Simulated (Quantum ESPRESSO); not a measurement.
**Bands by layer and vacuum level of monolayer CdCl2**

Wanted: the bands by layer, the work function or ionisation potential, and valence spectra of monolayer CdCl2. Spin–orbit coupling is left out of the bands unless a step names it.

Method: DFT, PBEsol, plane waves, ultrasoft GBRV pseudopotentials, scalar-relativistic, in Quantum ESPRESSO 7.5.

This is a report of a sequence of runs, with most program output left out.

## (1) Starting point

The structure is triclinic, space group P1 (No. 1). The conventional cell has a = 4.112 Å, b = 4.115 Å, c = 5.167 Å, α = 89.75°, β = 89.58°, γ = 89.91°. Nearest to Cd lie 4 Cl at 2.49 to 2.50 Å. Cl has 2 Cd at 2.49 to 2.50 Å nearest. Cl has 2 Cd at 2.49 to 2.50 Å nearest. Farther neighbours and most contacts between anions are not listed.

## (2) The crystal that the slab is cut from

The crystal itself, as given and without relaxation, is the reference for what the surface changes.

File scf.in:

```
&control
  calculation = 'scf'
  prefix = 'pes'
  outdir = './tmp'
  pseudo_dir = './pp'
  tprnfor = .true.
  tstress = .true.
/
&system
  ibrav = 0
  nat = 3
  ntyp = 2
  ecutwfc = 40.0
  ecutrho = 200.0
  occupations = 'smearing'
  nbnd = 17
  smearing = 'fd'
  degauss = 0.00147
/
&electrons
  conv_thr = 1.8e-08
  mixing_beta = 0.5
  electron_maxstep = 120
/
ATOMIC_SPECIES
Cd 112.4140 cd_pbesol_v1.uspp.F.UPF
Cl 35.4500 cl_pbesol_v1.4.uspp.F.UPF
CELL_PARAMETERS angstrom
 4.112112646 0.000000000 0.000000000
 0.006558241 4.115302739 0.000000000
 0.037730696 0.022326589 5.167053538
ATOMIC_POSITIONS crystal
Cd 0.834878340 0.159185110 0.992845580
Cl 0.820635520 0.661664580 0.720329840
Cl 0.330378140 0.166289320 0.266242600
K_POINTS automatic
6 6 6 0 0 0
```

Run with:

```sh
$ OMP_NUM_THREADS=1 mpirun -n 4 pw.x -nk 4 -in scf.in > scf.out
```

The job ended after 14 s (4 MPI ranks of Intel Xeon Platinum 8488C (Sapphire Rapids), shared host; 54 s of CPU time).

Numbers from this step:

| Property | Result |
| --- | --- |
| free energy | -2464.1240 eV |
| Fermi energy | 2.905 eV |
| pressure | -0.932 GPa |
| gap on the k-mesh | 2.828 eV |

At this level the gap is 2.83 eV on the k-mesh of the self-consistent run, which can miss the band edges.

## (3) Relaxation

System of this step: CdCl2. The cell holds 3 atoms: 2 Cl and 1 Cd. Cell: a = 4.112 Å, b = 4.115 Å, c = 17.821 Å, α = 90.0°, β = 90.0°, γ = 89.9°. It derives from CdCl2. How the cell was made: sheets cut from a layered crystal; 1 sheet. Regions: L1, 1 atom (1 Cl); L2, 1 atom (1 Cd); L3, 1 atom (1 Cl). Vacuum lies along c.

Levels and vacuum steps follow bond lengths, so the atoms are relaxed first. A dispersion term is on.

File relax.in:

```
&control
  calculation = 'vc-relax'
  prefix = 'pes'
  outdir = './tmp'
  pseudo_dir = './pp'
  tprnfor = .true.
  nstep = 45
  forc_conv_thr = 0.00117
/
&system
  ibrav = 0
  nat = 3
  ntyp = 2
  ecutwfc = 40.0
  ecutrho = 200.0
  occupations = 'smearing'
  nbnd = 21
  smearing = 'fd'
  degauss = 0.00147
  vdw_corr = 'dft-d3'
  dftd3_version = 4
/
&electrons
  conv_thr = 1.8e-08
  mixing_beta = 0.3
  electron_maxstep = 120
  mixing_mode = 'local-TF'
/
&ions
/
&cell
  cell_dofree = '2Dxy'
/
ATOMIC_SPECIES
Cl 35.4500 cl_pbesol_v1.4.uspp.F.UPF
Cd 112.4140 cd_pbesol_v1.uspp.F.UPF
CELL_PARAMETERS angstrom
 4.112112646 0.000000000 0.000000000
 0.006558241 4.115302739 0.000000000
 0.000000000 0.000000000 17.820760458
ATOMIC_POSITIONS crystal
Cl 0.341985595 0.173159016 0.579142539
Cd 0.843979606 0.164571556 0.499872238
Cl 0.827238675 0.665572557 0.420857461
K_POINTS automatic
6 6 1 0 0 0
```

Run with:

```sh
$ OMP_NUM_THREADS=1 mpirun -n 4 pw.x -nk 4 -in relax.in > relax.out
```

The job ended after 5.4 min (4 MPI ranks).

Step by step:

| step | energy less that of the first step (eV) | largest force (eV/Å) | volume (Å³) |
| --- | --- | --- | --- |
| 1 | 0.0000 | 0.1114 | 301.57 |
| 2 | -0.0025 | 0.0880 | 300.98 |
| 3 | -0.0050 | 0.0621 | 300.33 |
| 4 | -0.0081 | 0.0309 | 299.35 |
| 5 | -0.0119 | 0.0271 | 297.90 |
| 6 | -0.0159 | 0.0889 | 295.72 |
| 7 | -0.0192 | 0.1755 | 292.48 |
| 8 | -0.0210 | 0.2093 | 290.47 |
| 9 | -0.0237 | 0.2281 | 288.26 |
| 10 | -0.0283 | 0.2360 | 284.97 |
| 11 | -0.0353 | 0.2217 | 280.08 |
| 12 | -0.0438 | 0.1586 | 272.82 |
| 13 | -0.0471 | 0.0575 | 267.85 |
| 14 | -0.0476 | 0.0286 | 268.70 |
| 15 | -0.0479 | 0.0096 | 269.98 |
| 16 | -0.0445 | 0.0098 | 269.98 |

```csv
cell as run,before,after,change
a (Å),4.112,3.893,-5.3 %
b (Å),4.115,3.892,-5.4 %
```

The atoms that moved most (Å, along periodic axes as changes of fractional coordinates times the final cell, across vacuum about the mean position):

```
atom      dx      dy      dz  length
 Cl3   0.030   0.006  -0.103   0.107
 Cl1  -0.012  -0.016   0.101   0.103
 Cd2  -0.018   0.009   0.002   0.020
```

The relaxed structure:

```cif
data_structure
_symmetry_space_group_name_H-M 'P 1'
_symmetry_Int_Tables_number 1
_cell_length_a 3.8930
_cell_length_b 3.8916
_cell_length_c 17.8208
_cell_angle_alpha 90.000
_cell_angle_beta 90.000
_cell_angle_gamma 89.909
_cell_volume 269.98
loop_
_atom_site_label
_atom_site_type_symbol
_atom_site_fract_x
_atom_site_fract_y
_atom_site_fract_z
_atom_site_occupancy
Cl1 Cl 0.33885 0.16915 0.58481 1
Cd2 Cd 0.83934 0.16696 0.49996 1
Cl3 Cl 0.83501 0.66719 0.41510 1
```

Numbers from this step:

```yaml
free_energy: -2464.4374 eV
fermi_energy: -2.613 eV
pressure: -0.023 GPa
gap_on_the_k_mesh: 3.673 eV
```

The relaxation ends with a largest force of 0.0098 eV/Å.

## (4) Self-consistent run

The self-consistent run comes first.

File scf.in:

```
&control
  calculation = 'scf'
  prefix = 'pes'
  outdir = './tmp'
  pseudo_dir = './pp'
  tprnfor = .true.
/
&system
  ibrav = 0
  nat = 3
  ntyp = 2
  ecutwfc = 40.0
  ecutrho = 200.0
  occupations = 'smearing'
  nbnd = 21
  smearing = 'fd'
  degauss = 0.00147
/
&electrons
  conv_thr = 1.8e-08
  mixing_beta = 0.3
  electron_maxstep = 120
  mixing_mode = 'local-TF'
/
ATOMIC_SPECIES
Cl 35.4500 cl_pbesol_v1.4.uspp.F.UPF
Cd 112.4140 cd_pbesol_v1.uspp.F.UPF
CELL_PARAMETERS angstrom
 3.892983580 -0.000029610 0.000000000
 0.006179200 3.891598610 0.000000000
 0.000000000 0.000000000 17.820760460
ATOMIC_POSITIONS crystal
Cl 0.338850960 0.169149410 0.584808050
Cd 0.839340730 0.166960780 0.499961900
Cl 0.835012190 0.667192940 0.415102280
K_POINTS automatic
8 8 1 0 0 0
```

Run with:

```sh
$ OMP_NUM_THREADS=1 mpirun -n 4 pw.x -nk 4 -in scf.in > scf.out
```

Run time: 33 s. Hardware: 4 MPI ranks.

Numbers from this step:

```
free energy : -2464.1148 eV
```

## (5) Planar potential and vacuum level

pp.x writes the bare plus Hartree potential and average.x takes its planar mean, whose flat part in the vacuum is the vacuum level.

File pp.in:

```
&inputpp
  prefix = 'pes'
  outdir = './tmp'
  filplot = 'v.dat'
  plot_num = 11
/
```

File average.in:

```
1
v.dat
1.0
400
3
3.779
```

Run with:

```sh
$ OMP_NUM_THREADS=1 pp.x -in pp.in > pp.out
$ OMP_NUM_THREADS=1 average.x < average.in > average.out
```

It took 3.8 s on 1 MPI rank.

Numbers from this step:

* ionisation potential, upper face: 7.872 eV
* upper vacuum level less the lowest empty level (Kohn–Sham affinity): 4.199 eV
* ionisation potential, lower face: 7.872 eV

From the valence-band maximum. Planar mean, electrostatic potential against z:

z (Å), planar mean, electrostatic potential (eV) and a bar from the least value:
```
      0.0       7.87 ##############################
      0.5       7.87 ##############################
      1.0       7.87 ##############################
      1.5       7.87 ##############################
      2.0       7.87 ##############################
      2.5       7.87 ##############################
      3.0       7.87 ##############################
      3.5       7.87 ##############################
      4.0       7.87 ##############################
      4.5       7.87 ##############################
      5.0       7.86 ##############################
      5.5       7.82 ##############################
      6.0       7.61 #############################
      6.5       6.43 ###########################
      7.0       0.52 ############
      7.5      -4.71 
      8.0       0.64 #############
      8.5      -1.28 ########
      9.0      -2.76 #####
      9.5      -0.14 ###########
     10.0      -0.94 #########
     10.5      -4.52 
     11.0       3.66 ####################
     11.5       7.10 ############################
     12.0       7.73 ##############################
     12.5       7.85 ##############################
     13.0       7.87 ##############################
     13.5       7.87 ##############################
     14.0       7.87 ##############################
     14.5       7.87 ##############################
     15.0       7.87 ##############################
     15.5       7.87 ##############################
     16.0       7.87 ##############################
     16.5       7.87 ##############################
     17.0       7.87 ##############################
     17.5       7.87 ##############################
```

## (6) Projected DOS and spectra

projwfc.x splits the states by atom and shell, which the spectra need, since each shell has its own cross section.

File projwfc.in:

```
&projwfc
  prefix = 'pes'
  outdir = './tmp'
  filpdos = 'pes'
  ngauss = 0
  degauss = 0.00882
  DeltaE = 0.05
  Emin = -32.61
  Emax = 9.39
/
```

Run with:

```sh
$ OMP_NUM_THREADS=1 mpirun -n 4 projwfc.x -in projwfc.in > projwfc.out
```

Run time: 1.9 s. Hardware: 4 MPI ranks.

This step gave:

```yaml
zero_of_energy: valence-band maximum
gap_from_the_dos_mesh: 3.673 eV
share_of_occupied_states_in_no_projected_shell: 0.0023 of the occupied states in the window
```

The DOS has structure finer than the step of the table below, so its rows give means over 1 eV, whole bins alone (the curve runs from -13.7 to 9.52 eV). Peaks (eV: height): total -13.1: 13.8, -6.1: 18.6, -0.7: 9.06, 9.1: 5.59; Cl 3p -3.2: 2.4, -1.8: 3.14, -0.7: 8.40, -0.2: 4.88; Cd 4d -6.1: 17.9; Cl 3s -13.1: 11.8; Cd 5p -13.1: 1.37, 7.2: 2.56, 7.6: 2.31, 8.1: 1.14.

The DOS by E, zero at the valence-band maximum; means over each step; values in states/eV/cell:

```
E (eV)    total   Cl 3p    Cd 4d    Cl 3s    Cd 5p    Cd 5s
   -13     3.99  0.0103    0.101     3.40    0.359    0.112
   -12        0       0        0        0        0        0
   -11        0       0        0        0        0        0
   -10        0       0        0        0        0        0
    -9        0       0        0        0        0        0
    -8        0       0        0        0        0        0
    -7     1.14  0.0888     1.04  0.00186  0.00103  0.00218
    -6     8.87   0.358     8.37   0.0810   0.0274   0.0158
    -5        0       0        0        0        0        0
    -4   0.0488  0.0323   6.8e-4   6.1e-4  0.00297   0.0120
    -3     1.89    1.26   0.0500   0.0598   0.0506    0.461
    -2     1.87    1.45   0.0519   0.0238    0.316   0.0165
    -1     5.71    5.09    0.264   0.0195    0.315   0.0140
     0     2.47    2.37   0.0932  0.00157  0.00631  0.00129
     1        0       0        0        0        0        0
     2        0       0        0        0        0        0
     3  0.00152  3.8e-4        0   1.2e-4        0   9.6e-4
     4    0.401   0.105   1.4e-4   0.0306   0.0222    0.229
     5     1.11   0.297   3.3e-4   0.0658   0.0888    0.632
     6    0.644   0.146  0.00119   0.0329    0.150    0.278
     7     2.17   0.255  0.00841    0.135     1.34   0.0420
     8     2.87   0.202  0.00601   0.0316     1.05   0.0690
     9     3.82  0.0800  0.00205   0.0311    0.608   0.0238
```

Sums over each group's atoms; a table of it gives point samples, which can step over narrow peaks. The DOS of the group by E, zero at the valence-band maximum; values in states/eV:

```
E (eV)  layer 2: Cd 4d  layer 3: Cl 3p  layer 1: Cl 3p  layer 2: Cd 5p  layer 2: Cd 5s  layer 1: Cl 3s  layer 3: Cl 3s
   -13           0.269          0.0101          0.0102           0.897           0.114            3.86            3.82
   -12               0               0               0               0               0               0               0
   -11               0               0               0               0               0               0               0
   -10               0               0               0               0               0               0               0
    -9               0               0               0               0               0               0               0
    -8               0               0               0               0               0               0               0
    -7         0.00356          1.6e-4          1.6e-4          4.0e-6          3.8e-6               0               0
    -6            13.6           0.158           0.158          0.0535          0.0114          0.0983          0.0984
    -5               0               0               0               0               0               0               0
    -4               0          5.1e-6          5.1e-6               0          3.7e-6               0               0
    -3          0.0378           0.482           0.481          0.0343           0.355          0.0246          0.0247
    -2          0.0410           0.666           0.665           0.312         0.00192          0.0105          0.0105
    -1           0.281            2.51            2.50           0.409          0.0270          0.0112          0.0112
     0          0.0977            1.31            1.32         0.00167          8.9e-4          3.8e-4          3.8e-4
     1               0               0               0               0               0               0               0
     2               0               0               0               0               0               0               0
     3               0               0               0               0               0               0               0
     4          2.2e-4          0.0668          0.0668          0.0227           0.295          0.0198          0.0197
     5          3.6e-4           0.178           0.178           0.104           0.800          0.0402          0.0402
     6         0.00128          0.0748          0.0750           0.119           0.301          0.0122          0.0122
     7          0.0105           0.139           0.139            1.47          0.0533          0.0701          0.0702
     8         0.00338          0.0495          0.0496           0.509          0.0136          0.0108          0.0109
     9         0.00239          0.0495          0.0494           0.698          0.0241          0.0169          0.0169
```

This run's widths, added to any smearing of the DOS itself: Gaussian 0.3 eV, Lorentzian 0.05 eV plus 0.05 an eV of depth. Table of intensity by binding energy, zero at the valence-band maximum; values in % of the maximum within 13 eV:

| binding energy (eV) | 21.2 eV | 40.8 eV | 1486.7 eV | 8047.8 eV |
| --- | --- | --- | --- | --- |
| -1.0 | 0.678 | 0.150 | 0.223 | 0.292 |
| -0.5 | 1.73 | 0.219 | 0.388 | 0.445 |
| 0.0 | 36.0 | 1.78 | 4.99 | 4.11 |
| 0.5 | 85.8 | 4.68 | 12.4 | 10.5 |
| 1.0 | 70.2 | 4.28 | 10.8 | 10.8 |
| 1.5 | 35.6 | 2.15 | 5.65 | 6.95 |
| 2.0 | 21.7 | 1.30 | 3.55 | 4.99 |
| 2.5 | 9.25 | 0.958 | 2.32 | 6.92 |
| 3.0 | 17.1 | 1.53 | 4.11 | 14.1 |
| 3.5 | 10.4 | 1.35 | 2.86 | 8.81 |
| 4.0 | 1.51 | 1.30 | 1.50 | 2.24 |
| 4.5 | 0.938 | 2.11 | 2.21 | 2.56 |
| 5.0 | 1.18 | 4.35 | 4.42 | 4.70 |
| 5.5 | 3.17 | 15.2 | 15.3 | 15.6 |
| 6.0 | 16.6 | 84.3 | 84.3 | 84.8 |
| 6.5 | 16.1 | 69.6 | 69.6 | 69.2 |
| 7.0 | 3.10 | 13.0 | 13.1 | 13.3 |
| 7.5 | 0.966 | 4.01 | 4.09 | 4.42 |
| 8.0 | 0.495 | 1.99 | 2.08 | 2.49 |
| 8.5 | 0.310 | 1.20 | 1.31 | 1.82 |
| 9.0 | 0.216 | 0.820 | 0.951 | 1.59 |
| 9.5 | 0.162 | 0.608 | 0.775 | 1.60 |
| 10.0 | 0.126 | 0.487 | 0.709 | 1.81 |
| 10.5 | 0.102 | 0.422 | 0.734 | 2.29 |
| 11.0 | 0.0847 | 0.407 | 0.880 | 3.24 |
| 11.5 | - | 0.463 | 1.27 | 5.28 |
| 12.0 | - | 0.691 | 2.33 | 10.6 |
| 12.5 | - | 1.63 | 6.34 | 29.9 |
| 13.0 | - | 4.37 | 18.0 | 86.1 |
| 13.5 | - | 2.69 | 11.2 | 53.9 |

Maxima picked by a test of local sharpness, so broad peaks and shoulders can be missing; peaks within 0.45 eV of a curve's cut are left out. Valence peaks, by row:

```csv
photon energy (eV),binding energy (eV),height (% of the maximum within 13 eV),main shell,its share (%)
21.2,6.254,20.88,Cd 4d,69.81
21.2,3.204,19.64,Cl 3p,98.69
21.2,1.704,36.45,Cl 3p,98.27
21.2,0.7038,100,Cl 3p,99.22
40.8,13.1,4.632,Cl 3s,77.75
40.8,6.204,100,Cd 4d,99.77
40.8,0.7038,5.748,Cd 4d,70.6
1487,13.1,19.14,Cl 3s,93.13
1487,6.204,100,Cd 4d,98.7
1487,3.204,4.661,Cl 3p,43.89
1487,0.7038,14.75,Cl 3p,70.95
8048,13.1,91.93,Cl 3s,95.9
8048,6.204,100,Cd 4d,95.94
8048,3.204,16.2,Cd 5s,71.44
8048,1.704,7.396,Cl 3p,36.93
8048,0.7538,13.08,Cl 3p,56.8
```

Shapes are the site's partial DOS without matrix elements, which overweights lines from ligand s bands. Intensity against emission energy less the core level's binding energy, zero at the valence-band maximum; read off at these points; values in % of the unpolarised maximum:

| emission energy less the core level's binding energy (eV) | Cl K-beta | Cl K-beta, E along x | Cl K-beta, E along y | Cl K-beta, E along z | Cl L2,3 |
| --- | --- | --- | --- | --- | --- |
| -13.50 | 0.256 | 0.198 | 0.198 | 0.373 | 71.2 |
| -13.00 | 0.354 | 0.278 | 0.278 | 0.505 | 97.6 |
| -12.50 | 0.351 | 0.300 | 0.300 | 0.454 | 53.9 |
| -12.00 | 0.349 | 0.323 | 0.323 | 0.400 | 20.1 |
| -11.50 | 0.369 | 0.357 | 0.357 | 0.394 | 8.84 |
| -11.00 | 0.407 | 0.401 | 0.401 | 0.418 | 4.95 |
| -10.50 | 0.460 | 0.459 | 0.459 | 0.463 | 3.18 |
| -10.00 | 0.531 | 0.533 | 0.533 | 0.525 | 2.23 |
| -9.50 | 0.627 | 0.634 | 0.634 | 0.611 | 1.66 |
| -9.00 | 0.763 | 0.779 | 0.779 | 0.731 | 1.29 |
| -8.50 | 0.975 | 1.01 | 1.01 | 0.911 | 1.05 |
| -8.00 | 1.36 | 1.43 | 1.43 | 1.21 | 0.897 |
| -7.50 | 2.20 | 2.38 | 2.38 | 1.84 | 0.859 |
| -7.00 | 4.13 | 4.54 | 4.55 | 3.29 | 1.20 |
| -6.50 | 6.47 | 6.89 | 6.90 | 5.62 | 2.63 |
| -6.00 | 6.31 | 6.26 | 6.27 | 6.40 | 3.51 |
| -5.50 | 4.54 | 4.35 | 4.35 | 4.92 | 1.83 |
| -5.00 | 3.98 | 3.90 | 3.91 | 4.12 | 0.715 |
| -4.50 | 5.21 | 5.26 | 5.26 | 5.09 | 0.487 |
| -4.00 | 9.49 | 9.82 | 9.83 | 8.81 | 0.616 |
| -3.50 | 18.1 | 18.4 | 18.4 | 17.4 | 1.51 |
| -3.00 | 24.9 | 23.3 | 23.3 | 28.1 | 2.65 |
| -2.50 | 29.1 | 26.0 | 26.0 | 35.2 | 2.25 |
| -2.00 | 42.9 | 40.5 | 40.5 | 47.5 | 1.63 |
| -1.50 | 66.5 | 64.2 | 64.1 | 71.1 | 1.56 |
| -1.00 | 93.2 | 90.3 | 90.3 | 98.7 | 1.18 |
| -0.78 | 99.5 | 97.6 | 97.6 | 103 | 0.956 |
| -0.68 | 99.8 | 98.7 | 98.7 | 102 | 0.848 |
| -0.50 | 95.5 | 96.5 | 96.5 | 93.3 | 0.657 |
| 0.00 | 60.8 | 66.8 | 66.8 | 48.6 | 0.284 |
| 0.50 | 25.9 | 29.5 | 29.6 | 18.6 | 0.160 |
| 1.00 | 10.7 | 11.8 | 11.9 | 8.50 | 0.130 |

Recipe: projected DOS times atomic cross section and asymmetry factor (linear light, 0° from the polarisation), occupied states only, a Lorentzian width of 0.05 eV growing by 0.05 eV per eV of binding energy, and a resolution of 0.3 eV. Each atom is damped by exp[−depth/(λ cos θ)], θ = 0° from the normal, λ from the universal curve. Curves are cut 10 eV under the photon energy, above any shell that the free atom's threshold puts out of reach, or at the lower edge of the window: 11.2 eV at 21.2 eV, 13.7 eV at 40.8 eV, 13.7 eV at 1486.7 eV and 13.7 eV at 8047.8 eV. Matrix elements of the solid and inelastic losses aren't modelled, nor non-dipole terms, which matter above 3 keV.

Share of each shell in the spectrum's area (%), by photon energy:

```
shell  21.2 eV  40.8 eV  1486.7 eV  8047.8 eV
Cl 3s      0.0      3.6       14.0       43.1
Cl 3p     90.3      2.2       11.1        5.0
Cd 4d      9.4     94.0       73.6       44.4
Cd 5s      0.0      0.1        0.8        6.1
```

(Continued in part 2 of 2.)

[Logs are printed without paths, hosts, clocks, repeated set-up lines and the standing remarks that a program may print on its own settings, such as how far it seeks lower states.]

[Hosts, paths, dates, database ids (printed as entryN), source tags and the programs' standing remarks are cut or masked in the printed files.]

[Maps of the electrostatic potential energy from the unnamed code leave out the sawtooth potential of an applied field or a dipole correction, so their vacuum need not be flat; work functions include it.]
